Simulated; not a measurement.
# Magnetic state of EuMg2Sb2 from several starts, part 2 of 2

Wanted: the moments of EuMg2Sb2 and the energy of each order that was tried.

Plane-wave spin-polarised DFT; first run at PBEsol with U = 6 eV on Eu f; each input names its own settings.

So far. Step 2 (Start 1: ferro +): The run ends ferromagnetic, with moments up to 6.94 μB.

**3. Run 2 (antiferro q=(0,1/2,0) +−)**

Level of this step: PBEsol with U = 6 eV on Eu f; plane-wave spin-polarised DFT, collinear, default PAW files, self-consistent single point.

Wavevectors q are in fractions of the reciprocal vectors of the first cell as typed.

Now an order with opposed moments, at the same cutoff and smearing.

This order needs a doubled cell of 10 atoms.

input.yaml reads:

```yaml
crystal:
  lattice:
    - [4.695, 0.0, 0.0]
    - [-4.695, 8.1319785416, 0.0]
    - [0.0, 0.0, 7.724]
  atoms:
    - { symbol: Eu, position: [0.0, 0.0, 0.0], spin: 7.0 }
    - { symbol: Eu, position: [0.0, 0.5, 0.0], spin: -7.0 }
    - { symbol: Mg, position: [0.3333333333, 0.3333333334, 0.6308] }
    - { symbol: Mg, position: [0.3333333333, 0.8333333333, 0.6308] }
    - { symbol: Mg, position: [0.6666666667, 0.1666666666, 0.3692] }
    - { symbol: Mg, position: [0.6666666667, 0.6666666666, 0.3692] }
    - { symbol: Sb, position: [0.6666666667, 0.1666666666, 0.7471] }
    - { symbol: Sb, position: [0.6666666667, 0.6666666666, 0.7471] }
    - { symbol: Sb, position: [0.3333333333, 0.3333333334, 0.2529] }
    - { symbol: Sb, position: [0.3333333333, 0.8333333333, 0.2529] }
magnetization:
  spin_polarized: true
kpoints:
  mp_grid: { grid: [8, 4, 6] }
hamiltonian:
  xc: pbesol
  hubbard: { sites: [{ species: Eu, l: f, u_eff: 6.0 }] }
scf:
  occupations: { method: fermi_dirac, width: 0.15 }
  lower_state_search: "off"
checkpoint:
  write: ground.run
  compress: false
  write_wavefunctions: false
  write_every: 100000
```

The run is started by

```sh
$ dft run input.yaml --threads 4 --pin off --max-ram 8192MiB --backend cpu --events-out ev --progress --plain --runs-dir out
```

Numbers of over 12 decimals in the logs are rounded to 6 here.

The log of the run:

```text
[...]
Crystal: 10 atoms, lattice volume = 294.900 Å³
Basis set: ecut = 420 eV, 5761 PW (Γ)
Bands: 89, of which v1, the nominal top of the filled ones, is band 67 counted from 1 (66 counted from 0)
Symmetry: 4 space group operations
[...]
k-points: 66 of 192
[...]
Starting moments: Σ|m| = 14 μB on 2 of 10 sites
Starting magnetic order: antiferromagnet; a translation exchanges its spin sublattices: spin-degenerate at every k-point
[...]
WARN: the translation (0, 0.5, 0) carries every atom to within crystal.symmetry.tolerance of an atom of its element with the starting moment reversed, but both spin channels are solved: site 2 translated lies 7.07e-11 (fractional; 4.07e-10 Å) from site 3 (counted from 0 in this solve's list of atoms, which can differ from the deck's where the deck declares a space group, asks for a supercell or sets defects), and one [...]
SCF iter   1: F=—  HF=-50614.229528 eV  |F-HF|=—  |Δ(HF+E_count)|=         —  Δρ=1.50e-1 (↑1.50e-1 ↓1.50e-1)  dr2=1.04e1  dr2_m=5.94e1  M=0.000 μB ∫|m|=15.003 μB  β_m=1.00  ethr=3.10e-3  ⟨swp⟩=6.5  Hψ=50943  notcnv=0
[...]
SCF iter  14: F=-50616.538835 eV  HF=-50616.538835 eV  |F-HF|=9.89e-9  |Δ(HF+E_count)|=   3.32e-7  Δρ=1.23e-6 (↑1.23e-6 ↓1.23e-6)  dr2=2.55e-8  dr2_m=9.35e-10  M=-0.000 μB ∫|m|=14.351 μB  ethr=7.46e-11  ⟨swp⟩=15.2  Hψ=58576  notcnv=0
SCF 1, on 89 bands, converged in 14 iterations: F = -50616.538835 eV; the run's SCF on all bands comes behind
[...]
SCF converged after 14 iterations
Magnetization: -0.0000 μB (67.0000 up, 67.0000 down)
Absolute magnetization: 14.3538 μB (∫|ρ↑−ρ↓|, with the PAW one-centre terms)
[...]
Per-site moments (μB) at R_I (Å): [(6.941926, 1.378234), (-6.941926, 1.378234), (-0.00401981, 1.177947), (0.00401981, 1.177947), (0.00401981, 1.177947), (-0.00401981, 1.177947), (-0.00492353, 1.177947), (0.00492353, 1.177947), (0.00492353, 1.177947), (-0.00492353, 1.177947)]
Free energy (F): -50616.538835 eV
[...]
Internal energy: -50616.515456 eV  (E = F + TS)
E sigma→0 (E₀):  -50616.527145 eV
Entropy (-TS):   -0.023380 eV (-2.338 meV/atom)
Fermi energy:    8.040221 eV
[...]
--- Band table (eV; the first three rows and the last of 132) ---
  k-point 0 ↑: bands = [... 63 lower, 6.5174, 7.6868, 7.6887, 7.7748, 8.3965, 9.2292, 9.2920, 9.8584, ... 18 higher]
  k-point 1 ↑: bands = [... 63 lower, 6.6441, 7.1856, 7.5788, 7.5808, 8.4536, 9.2047, 9.7235, 9.8569, ... 18 higher]
  k-point 2 ↑: bands = [... 63 lower, 6.6985, 6.8323, 7.3423, 7.3452, 8.5847, 9.1845, 9.5382, 9.9383, ... 18 higher]
  k-point 65 ↓: bands = [... 63 lower, 6.1805, 6.3318, 6.5171, 6.6883, 9.4100, 9.4887, 9.6973, 9.7196, ... 18 higher]
Bands: 91, of which v1, the nominal top of the filled ones, is band 67 counted from 1 (66 counted from 0)
[...]
the translation (0, 0.5, 0) carries every atom to within crystal.symmetry.tolerance of an atom of its element with the starting moment reversed, but both spin channels are solved: site 2 translated lies 7.07e-11 (fractional; 4.07e-10 Å) from site 3 (counted from 0 in this solve's list of atoms, which can differ from the deck's where the deck declares a space group, asks for a supercell or sets defects), and one chann [...]
[...]
SCF iter   3: F=-50616.538835 eV  HF=-50616.538835 eV  |F-HF|=4.69e-9  |Δ(HF+E_count)|=   1.48e-9  Δρ=8.70e-7 (↑8.68e-7 ↓8.70e-7)  dr2=1.57e-8  dr2_m=3.77e-10  M=-0.000 μB ∫|m|=14.351 μB  ethr=1.81e-11  ⟨swp⟩=1.2  Hψ=24710  notcnv=0
SCF 2 converged in 3 iterations: F = -50616.538835 eV  dr2 = 1.57e-8
SCF converged after 17 iterations (14 of them on 89 bands)
Magnetization: -0.0000 μB (67.0000 up, 67.0000 down)
Absolute magnetization: 14.3538 μB (∫|ρ↑−ρ↓|, with the PAW one-centre terms)
[...]
Per-site moments (μB) at R_I (Å): [(6.941926, 1.378234), (-6.941926, 1.378234), (-0.00401968, 1.177947), (0.00401967, 1.177947), (0.00401967, 1.177947), (-0.00401968, 1.177947), (-0.00492361, 1.177947), (0.00492363, 1.177947), (0.00492363, 1.177947), (-0.00492361, 1.177947)]
Free energy (F): -50616.538835 eV
[...]
Internal energy: -50616.515455 eV  (E = F + TS)
E sigma→0 (E₀):  -50616.527145 eV
Entropy (-TS):   -0.023381 eV (-2.338 meV/atom)
Fermi energy:    8.040235 eV
[...]
--- Band table (eV; the first three rows and the last of 132) ---
  k-point 0 ↑: bands = [... 63 lower, 6.5174, 7.6869, 7.6887, 7.7748, 8.3965, 9.2292, 9.2920, 9.8584, ... 20 higher]
  k-point 1 ↑: bands = [... 63 lower, 6.6442, 7.1856, 7.5788, 7.5808, 8.4536, 9.2047, 9.7235, 9.8569, ... 20 higher]
  k-point 2 ↑: bands = [... 63 lower, 6.6986, 6.8324, 7.3423, 7.3452, 8.5847, 9.1846, 9.5382, 9.9383, ... 20 higher]
  k-point 65 ↓: bands = [... 63 lower, 6.1805, 6.3318, 6.5171, 6.6883, 9.4100, 9.4887, 9.6973, 9.7196, ... 20 higher]
Occupation matrices written to <dir>
```

It took 1.9 min on 4 threads of Arm Neoverse V2, shared host; peak memory 3 GiB.

Site moment by atom:

```csv
atom,site moment (μB)
Eu1,6.94
Eu2,-6.94
Mg3,0.00
Mg4,0.00
Mg5,0.00
Mg6,0.00
Sb7,0.00
Sb8,0.00
Sb9,0.00
Sb10,0.00
```

The run ends antiferromagnetic, with moments up to 6.94 μB, 0.0999 meV an atom above the first run in free energy.

**4. Ranking**

Lowest of the starts tried; no proof of the ground state. Ranking, by row:

```csv
typed order,final state,order kept,energy over the lowest (meV an atom),energy (meV a magnetic atom),largest moment (μB),net moment (μB a cell),atoms
ferro +,ferromagnetic,yes,0,0,6.939,7.002,5
"antiferro q=(0,1/2,0) +-",antiferromagnetic,yes,0.1,0.5,6.942,0,10
```

**5. Summary of results**

| Property | Result |
| --- | --- |
| lowest state found | ferromagnetic (typed ferro +) |
| largest site moment in that state | 6.94 μB |
| net moment a cell in that state | 7 μB |
| next state | antiferromagnetic, 0.500 meV a magnetic atom higher |

In words: Of the runs that finished, the ferromagnetic state from the start «ferro +» lies lowest, with moments up to 6.94 μB, 0.50 meV a magnetic atom below the next, an antiferromagnetic state. The two lowest states lie so close that the mesh, the functional or spin–orbit coupling could swap them. The moments on Eu change by no more than 1 % between the orders, so they keep their size. These are free energies at a smearing of 0.15 eV.

What this leaves open: Only the starts of this study were tried; further patterns, canted and longer-period orders are not in the ranking. Computed site moments are spin alone, and a bulk measurement is set against the net moment of the parallel state; measured ones hold the orbital part as well. The cell is a database entry; whether it is the phase that this substance takes at low temperature was not checked, so the results belong to this structure alone. The program's own search for lower states was off in the run that this rests on. The 4f shell is half filled, so it carries no orbital moment to first order.

Comparison with the measured values:

```
                                     quantity  measured  PBEsol with U = 6 eV on Eu f
moment (net of the parallel state, a Eu) (μB)         7                 7.00 (+0.0 %)
```

Measured values from arxiv:2204.05261 (2022).

**Verdict.** The moment matches within 0.05 %. No cell relaxation is part of this session.

[Logs and program files are shortened in this print: banners, set-up blocks, solver, clock and traceback lines can be left out without a mark of their own.]

[Logs are printed without paths, hosts, clocks, repeated set-up lines and the standing remarks that a program may print on its own settings, such as how far it seeks lower states.]

[Hosts, paths, dates, database ids (printed as entryN), source tags and the programs' standing remarks are cut or masked in the printed files.]

[Where a cell is said to come from a database of computed structures, the database is the Materials Project.]
